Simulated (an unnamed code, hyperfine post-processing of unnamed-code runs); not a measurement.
# Fermi-contact shifts in VF4, part 2 of 2

Wanted: contact shifts and dipolar anisotropies of 19F in paramagnetic VF4 at 340 K.

DFT, PBEsol+U, plane-wave PAW, default files, collinear spin, scalar-relativistic.

So far. Step 2 (All moments parallel): Spin density in the bc plane at fractional x = 0.000, with atoms of V and F within 0.2 Å of it.

In doubt: where a d or f shell is part filled, a hybrid can land on a higher state (unnamed code), so the values of those runs are not to be relied on.

## Step 3: Spin flips

Above the ordering point the moments are not free: their couplings set the Weiss constant, which scales every shift. Reversing one ion measures these couplings, and shows at once how much of each shift that ion sends.

input.yaml

```yaml
crystal:
  lattice:
    - [-0.06218156, 0.0, 6.04617064]
    - [2.83198252, -3.77089398, 0.0]
    - [2.83198252, 3.77089398, 0.0]
  atoms:
    - { symbol: V, position: [0.0, 0.0, 0.0], spin: -0.8 }
    - { symbol: V, position: [0.5, 0.0, 0.0], spin: 0.8 }
    - { symbol: F, position: [0.0, 0.2300521316, 0.7699478684] }
    - { symbol: F, position: [0.5, 0.2300521316, 0.7699478684] }
    - { symbol: F, position: [0.2479340748, 0.7851460124, 0.7851460124] }
    - { symbol: F, position: [0.7479340748, 0.7851460124, 0.7851460124] }
    - { symbol: F, position: [0.2520659252, 0.2148539876, 0.2148539876] }
    - { symbol: F, position: [0.7520659252, 0.2148539876, 0.2148539876] }
    - { symbol: F, position: [0.0, 0.7699478684, 0.2300521316] }
    - { symbol: F, position: [0.5, 0.7699478684, 0.2300521316] }
magnetization:
  spin_polarized: true
kpoints:
  mp_grid: { grid: [4, 5, 5] }
scf:
  lower_state_search: "off"
  occupations: { method: fermi_dirac, width: 0.02 }
hamiltonian:
  xc: pbesol
  hubbard: [{ species: V, l: d, u_eff: 3.25 }]
output:
  efg: { contact_densities: true, quadrupole_moments_barn: { V: -0.052 } }
  forces: false
```

The run is started by

```
> dft run input.yaml --threads 4 --pin off --max-ram 8192MiB --backend cpu --events-out ev --progress --plain --runs-dir out
```

What it wrote:

```text
[a pick of lines, long numbers rounded; other set-up, energy and force rows are left out]
[...]
atom   1  V  V_zz =    -4.328581   η = 0.7757   by run symmetry: allowed   C_q = +5.4426 MHz
[...]
atom   2  V  V_zz =    -4.328334   η = 0.7757   by run symmetry: allowed   C_q = +5.4422 MHz
[...]
atom   3  F  V_zz =    +2.939581   η = 0.2325   by run symmetry: allowed
[...]
atom   4  F  V_zz =    +2.939218   η = 0.2320   by run symmetry: allowed
[...]
atom   5  F  V_zz =    +7.852261   η = 0.9894   by run symmetry: allowed
[...]
atom   6  F  V_zz =    +7.852298   η = 0.9894   by run symmetry: allowed
[...]
atom   7  F  V_zz =    +7.852298   η = 0.9894   by run symmetry: allowed
[...]
atom   8  F  V_zz =    +7.852261   η = 0.9894   by run symmetry: allowed
[...]
atom   9  F  V_zz =    +2.939581   η = 0.2325   by run symmetry: allowed
[...]
atom  10  F  V_zz =    +2.939218   η = 0.2320   by run symmetry: allowed
[...]
Occupation matrices written to <dir>
```

Wall time 15 s (4 threads of Arm Neoverse V1, shared host); peak memory 0.74 GiB.

The parallel state has -12174.2361 eV at zero smearing. Each flip reverses one ion with all its periodic images. It gives an energy and, by half the change of the contact field, the share of that set of ions in each shift at 340 K (ppm; atoms of one site can get unlike shares):

| atom reversed | energy (eV) | change (meV) | F(1) | F(2) |
| --- | --- | --- | --- | --- |
| V1 | -12174.2198 | 16.3 | -82 / -44 | 43 / 45 |

In mean-field theory Θ = ΔE (S + 1) / (6 S k_B): Θ = 94 K. Couplings between an ion and its own images are missing, but in this cell they lie beyond the nearest magnetic neighbours. Θ = 0 is used for the shifts.

## Step 4: Other levels of theory

Spin transfer to the ligands hangs on how far the functional delocalises the open shell, so other levels show how much the fields depend on it.

Contact fields (T) with all moments parallel; times on 4 threads of Arm Neoverse V1, shared host. B3LYP ran on a 3×3×3 mesh, against 4×5×5 for the first row.

| level | moment (μB) | time | F(1) | F(2) |
| --- | --- | --- | --- | --- |
| PBEsol +U V 3.25 eV | 2.00 | 13 s | -0.0638 | 0.0446 |
| PBEsol +U V 4 eV | 2.00 | 12 s | -0.0760 | 0.0112 |
| LDA +U V 4 eV | 2.00 | 12 s | -0.125 | -0.146 |
| B3LYP (in doubt) | 2.00 | 41 s | -0.145 | 0.350 |

## Step 5: Scaling to the paramagnet

The shift is δ = B · g μB (S + 1) / (3 k_B (T − Θ)) with g = 2; at 340 K and Θ = 0 K one tesla gives 1976 ppm. The anisotropy is a sum over point dipoles on the V ions, scaled alike; on atoms bound to V, spin in their own p shell adds an anisotropy that this leaves out.

| site | nucleus | δ_iso (ppm) | with the calculated Θ | reduced anisotropy (ppm) | asymmetry |
| --- | --- | --- | --- | --- | --- |
| F(1) | 19F | -126 | -174 | 666 | 0.03 |
| F(2) | 19F | 88 | 122 | -464 | 0.67 |

The reduced anisotropy is δ_zz − δ_iso, with zz the principal value farthest from δ_iso. The Weiss constant adds its own doubt: exchange couplings from semilocal functionals with a U can miss even their sign, and a Θ lower by 100 K would lower every shift by 23 %.

19F MAS at 4.7 T (188.4 MHz), 30 kHz, 340 K; contact and dipolar shift alone, no orbital or quadrupolar part; lines under 1.5 % of the strongest are left out. NMR lines, with heights relative to the strongest:

| position (ppm) | label | intensity |
| --- | --- | --- |
| -763.1 | F(1) -4 | 1.5 |
| -603.8 | F(1) -3 | 8.2 |
| -548.9 | F(2) -4 | 2.2 |
| -444.6 | F(1) -2 | 52 |
| -389.6 | F(2) -3 | 10 |
| -285.3 | F(1) -1 | 100 |
| -230.3 | F(2) -2 | 33 |
| -126.0 | F(1) centre | 46 |
| -71.1 | F(2) -1 | 58 |
| 33.2 | F(1) +1 | 16 |
| 88.2 | F(2) centre | 81 |
| 192.5 | F(1) +2 | 48 |
| 247.5 | F(2) +1 | 90 |
| 351.8 | F(1) +3 | 21 |
| 406.7 | F(2) +2 | 25 |
| 511.0 | F(1) +4 | 10 |
| 566.0 | F(2) +3 | 6.6 |
| 670.3 | F(1) +5 | 2.7 |

## Step 6: A run that failed

One trial run was spoilt on purpose (a moment without spin polarisation).

input.yaml: that of step 3 with these lines changed.

```diff
@@ -6,4 +6,4 @@
   atoms:
-    - { symbol: V, position: [0.0, 0.0, 0.0], spin: -0.8 }
-    - { symbol: V, position: [0.5, 0.0, 0.0], spin: 0.8 }
+    - { symbol: V, position: [0.0, 0.0, 0.0], spin: 2.0 }
+    - { symbol: V, position: [0.5, 0.0, 0.0], spin: 1.0 }
     - { symbol: F, position: [0.0, 0.2300521316, 0.7699478684] }
@@ -16,4 +16,2 @@
     - { symbol: F, position: [0.5, 0.7699478684, 0.2300521316] }
-magnetization:
-  spin_polarized: true
 kpoints:
@@ -23,2 +21,3 @@
   occupations: { method: fermi_dirac, width: 0.02 }
+  max_iter: 100
 hamiltonian:
@@ -28,2 +27,2 @@
   efg: { contact_densities: true, quadrupole_moments_barn: { V: -0.052 } }
-  forces: false
+  forces: true
```

What it wrote:

```text
Error: inconsistent input (magnetization.spin_polarized): false but per-atom `spin:`, `per_species`, `initial_magnetization`, `magnetic_field`, or `spin_locking` is set
```

It took 0.02 s on 4 threads; peak memory 0.031 GiB.

The program refused it. It gives no fields.

## Step 7: What came out

```
spin of V                                    : 0.50
Weiss constant, mean field (rough, not used) : 94 K
19F contact shift at 340 K, Θ = 0 K          : -126, 88 ppm
```

**Reading.** At 340 K the V moments shift 19F on F(1) by -126 ppm and 19F on F(2) by 88 ppm, scaled with a pure Curie law. No measured Weiss constant is at hand, and the one from single flips is too rough to scale with, so the shifts are given for a pure Curie law; each 30 K of Θ would move them by about 9 %. The calculated Θ of 94 K would multiply them by 1.38. Over the levels shown that keep the moment and carry no mark, the field at F(1) runs from -0.125 T (LDA +U V 4 eV) to -0.0638 T (PBEsol +U V 3.25 eV); among the sites in the table it changes sign at F(2). On F(2) the levels differ even in sign, so neither size nor sign of that shift is settled. 1 further run of this session (trial settings, or flips that did not finish) is not shown. All this holds only well above the ordering temperature and the strongest exchange, neither of which is computed. The orbital (chemical) shift and the pseudocontact shift from g anisotropy are not included. The moment is taken as spin only; V in this state can carry an orbital part, which tends to lower the real effective moment. For anions bound to the magnetic ion the point-dipole anisotropy lacks the spin in their own p orbitals, and their lines are broad and relax fast. On F(1) and F(2) total and valence fields differ by over a quarter of the total (by up to 10 times the total); that core part hangs on the functional and on the program's treatment of the cores, and where it exceeds the total neither size nor sign of the shift is settled. The dipole sum is for a spherical crystallite; bulk susceptibility, which broadens real lines, is left out.

[Logs are printed without paths, hosts, clocks, repeated set-up lines and the standing remarks that a program may print on its own settings, such as how far it seeks lower states.]

[Hosts, paths, dates, database ids (printed as entryN), source tags and the programs' standing remarks are cut or masked in the printed files.]
